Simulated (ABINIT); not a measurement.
# KBr (Pm-3m): G0W0 in ABINIT against the exchange cutoff, part 2 of 2

Wanted: the cheapest exchange cutoff that holds the gap of KBr (Pm-3m).

ABINIT 10.8.3; LDA and many-body steps on it, plane waves. Known limits of the many-body steps: not at the basis limit; no spin-orbit coupling; coarse k mesh.

So far. Step 2 (Screening, 2×2×2 mesh, 35 bands, screening to 106.1 eV): Local fields lower ε∞ by 15 %. On a Γ-centred mesh this coarse the value itself is usually too large, while a short band sum pulls it down.

### 5. 12.8 Ha

Level of this step: G0W0 on LDA, plane waves, norm-conserving pseudopotentials (ABINIT).

The self-energy is evaluated for the states that the input lists, and the levels follow from it, in one-shot runs by the linearised quasiparticle equation.

The input, run.abi:

```
acell 3*1.0 Angstrom
rprim 
  4.043499000000 0.000000000000 0.000000000000
  0.000000000000 4.043499000000 0.000000000000
  0.000000000000 0.000000000000 4.043499000000
ntypat 2
znucl 19 35
natom 2
typat 1 2
xred 
  0.000000000000 0.000000000000 0.000000000000
  0.500000000000 0.500000000000 0.500000000000
pp_dirpath "pseudos"
pseudos "K.upf, Br.upf"
ecut 32
ngkpt 2 2 2
nshiftk 1
shiftk 0 0 0
kptopt 1
chksymbreak 0
istwfk *1
occopt 1
irdwfk 1
optdriver 4
nband 35
gwcalctyp 0
ecutsigx 12.8
symsigma 1
nkptgw 2
kptgw 
  0.5000000000 0.5000000000 0.0000000000
  0.0000000000 0.0000000000 0.0000000000
bdgw 
  6 10
  6 11
ecuteps 3.9
irdscr 1
ppmodel 1
indata_prefix "in"
outdata_prefix "out"
tmpdata_prefix "tmp"
```

Run with:

```sh
$ OMP_NUM_THREADS=1 mpirun -n 4 abinit run.abi > log
```

Output:

```text
.Version 10.8.3 of ABINIT. v10.8.2 released Aug 2026.

 Symmetries : space group Pm -3 m (#221); Bravais cP (primitive cubic)
[... echo of the input left out ...]
== DATASET  1 ==================================================================
-   mpi_nproc: 4, omp_nthreads: 1 (-1 if OMP is not activated)

--- !DatasetInfo
iteration_state: {dtset: 1, }
dimensions: {natom: 2, nkpt: 4, mband: 35, nsppol: 1, nspinor: 1, nspden: 1, mpw: 3900, }
cutoff_energies: {ecut:  32.0, pawecutdg:  -1.0, }
[...]
Band     E0 <VxcDFT>   SigX SigC(E0)      Z dSigC/dE  Sig(E)    E-E0       E
[...]
10   6.528  -8.328  -3.350  -2.842   0.848  -0.179  -6.516   1.813   8.340
       11   6.528  -8.328  -3.350  -2.842   0.848  -0.179  -6.516   1.813   8.340

== END DATASET(S) ==============================================================
================================================================================

 -outvars: echo values of variables after computation  --------
           etotal      0.0000000000E+00
            nband          35
             nkpt           4
          spgroup         221
 [... the other variables as echoed above ...]

 Calculation completed.
```

Run time: 2.6 s. Hardware: 4 MPI ranks of Arm Neoverse V2, shared host; peak memory 0.11 GiB.

This step gave:

* G0W0 gap on the points computed: 5.701 eV
* starting gap on the mesh: 3.473 eV
* k of the valence top: 0.5, 0.5, 0
* k of the conduction bottom: 0, 0, 0
* least direct G0W0 gap on the computed points: 6.005 eV

The gap on the mesh goes from 3.47 eV to 5.70 eV, a correction of +2.23 eV.

### 6. 22.4 Ha

Changes to run.abi since step 5:

```diff
@@ -26,3 +26,3 @@
 gwcalctyp 0
-ecutsigx 12.8
+ecutsigx 22.4
 symsigma 1
```

Output:

```text
.Version 10.8.3 of ABINIT. v10.8.2 released Aug 2026.

 Symmetries : space group Pm -3 m (#221); Bravais cP (primitive cubic)
[... echo of the input left out ...]
== DATASET  1 ==================================================================
-   mpi_nproc: 4, omp_nthreads: 1 (-1 if OMP is not activated)

--- !DatasetInfo
iteration_state: {dtset: 1, }
dimensions: {natom: 2, nkpt: 4, mband: 35, nsppol: 1, nspinor: 1, nspden: 1, mpw: 3900, }
cutoff_energies: {ecut:  32.0, pawecutdg:  -1.0, }
[...]
Band     E0 <VxcDFT>   SigX SigC(E0)      Z dSigC/dE  Sig(E)    E-E0       E
[...]
10   6.528  -8.328  -3.362  -2.842   0.848  -0.179  -6.526   1.802   8.330
       11   6.528  -8.328  -3.362  -2.842   0.848  -0.179  -6.526   1.802   8.330

== END DATASET(S) ==============================================================
================================================================================

 -outvars: echo values of variables after computation  --------
           etotal      0.0000000000E+00
            nband          35
             nkpt           4
          spgroup         221
 [... the other variables as echoed above ...]

 Calculation completed.
```

Wall time 2.7 s (4 MPI ranks); peak memory 0.12 GiB; 10 s of CPU time.

This step gave:

```yaml
g0w0_gap_on_the_points_computed: 5.699 eV
starting_gap_on_the_mesh: 3.473 eV
k_of_the_valence_top: 0.5, 0.5, 0
k_of_the_conduction_bottom: 0, 0, 0
least_direct_g0w0_gap_on_the_computed_points: 6.003 eV
```

Against the run before, the gap moves by −0.002 eV.

### 7. 32 Ha

Changes to run.abi since step 6:

```diff
@@ -26,3 +26,3 @@
 gwcalctyp 0
-ecutsigx 22.4
+ecutsigx 32
 symsigma 1
```

Output:

```text
.Version 10.8.3 of ABINIT. v10.8.2 released Aug 2026.

 Symmetries : space group Pm -3 m (#221); Bravais cP (primitive cubic)
[... echo of the input left out ...]
== DATASET  1 ==================================================================
-   mpi_nproc: 4, omp_nthreads: 1 (-1 if OMP is not activated)

--- !DatasetInfo
iteration_state: {dtset: 1, }
dimensions: {natom: 2, nkpt: 4, mband: 35, nsppol: 1, nspinor: 1, nspden: 1, mpw: 3900, }
cutoff_energies: {ecut:  32.0, pawecutdg:  -1.0, }
[...]
Band     E0 <VxcDFT>   SigX SigC(E0)      Z dSigC/dE  Sig(E)    E-E0       E
[...]
10   6.528  -8.328  -3.363  -2.842   0.848  -0.179  -6.527   1.802   8.329
       11   6.528  -8.328  -3.363  -2.842   0.848  -0.179  -6.527   1.802   8.329

== END DATASET(S) ==============================================================
================================================================================

 -outvars: echo values of variables after computation  --------
           etotal      0.0000000000E+00
            nband          35
             nkpt           4
          spgroup         221
 [... the other variables as echoed above ...]

 Calculation completed.
```

Wall time 2.7 s (4 MPI ranks); peak memory 0.13 GiB; 11 s of CPU time.

This step gave:

- G0W0 gap on the points computed: 5.699 eV
- starting gap on the mesh: 3.473 eV
- k of the valence top: 0.5, 0.5, 0
- k of the conduction bottom: 0, 0, 0
- least direct G0W0 gap on the computed points: 6.003 eV

Against the run before, the gap moves by +0.000 eV.

### 8. Side by side

Times are wall times on 4 MPI ranks of Arm Neoverse V2, shared host, good to a factor of about two. A run's time includes the screening step that it read.

```tsv
run	mesh	bands	screening cutoff (eV)	DFT gap (eV)	gap on the mesh (eV)	direct (eV)	ε∞ used	time
3.2 Ha	2×2×2	35	106.1	3.473	5.699	5.995	3.76	4.7 s
6.4 Ha	2×2×2	35	106.1	3.473	5.720	6.019	3.76	5 s
12.8 Ha	2×2×2	35	106.1	3.473	5.701	6.005	3.76	5.1 s
22.4 Ha	2×2×2	35	106.1	3.473	5.699	6.003	3.76	5.2 s
32 Ha	2×2×2	35	106.1	3.473	5.699	6.003	3.76	5.2 s
```

### 9. What came out

| Item | Value |
| --- | --- |
| 3.2 Ha | 5.699 eV |
| 6.4 Ha | 5.720 eV |
| 12.8 Ha | 5.701 eV |
| 22.4 Ha | 5.699 eV |
| 32 Ha | 5.699 eV |
| known limits | not at the basis limit; no spin-orbit coupling; coarse k mesh |

**Reading.** The setting moved: exchange cutoff. From 3.2 Ha to 32 Ha the gap moves by +0.00 eV, not steadily: it passes through 5.72 eV. It holds to 0.03 eV from 3.2 Ha on. Bands and screening cutoff are coupled, so a series along one setting does not show full convergence. Below the screening cutoff the correlation part is cut too. Bands and cutoff are finite, so the gap is not at the basis limit. The miss can reach some tenths of an eV and take either sign; the mesh is an error of its own. In the G0W0 runs levels were corrected at 2 k points alone, so a gap called «on the mesh» is the least over those, and an edge elsewhere would be missed. The 2×2×2 mesh is coarse for this cell, which bears on the long-range parts of exchange and screening. The many-body steps are scalar-relativistic: spin-orbit coupling is not in them.

[Paths, hosts, dates, memory and timing lines, banners, echoed tables and standing remarks are left out of the program output.]

[Logs are printed without paths, hosts, clocks, repeated set-up lines and the standing remarks that a program may print on its own settings, such as how far it seeks lower states.]

[Runs of the session that timed out or met a known fault of the program may be left out.]

[Hosts, paths, dates, database ids (printed as entryN), source tags and the programs' standing remarks are cut or masked in the printed files.]

[G0W0 gaps are taken among the corrected bands and points alone; a level outside them can change the order at an edge.]

[Where the unnamed code stands beside ABINIT at settings called matched, ABINIT's density can come from a denser mesh and the files from another edition; pairs whose starting gaps differed by over 0.03 eV were left out, so agreement reads better than it is.]
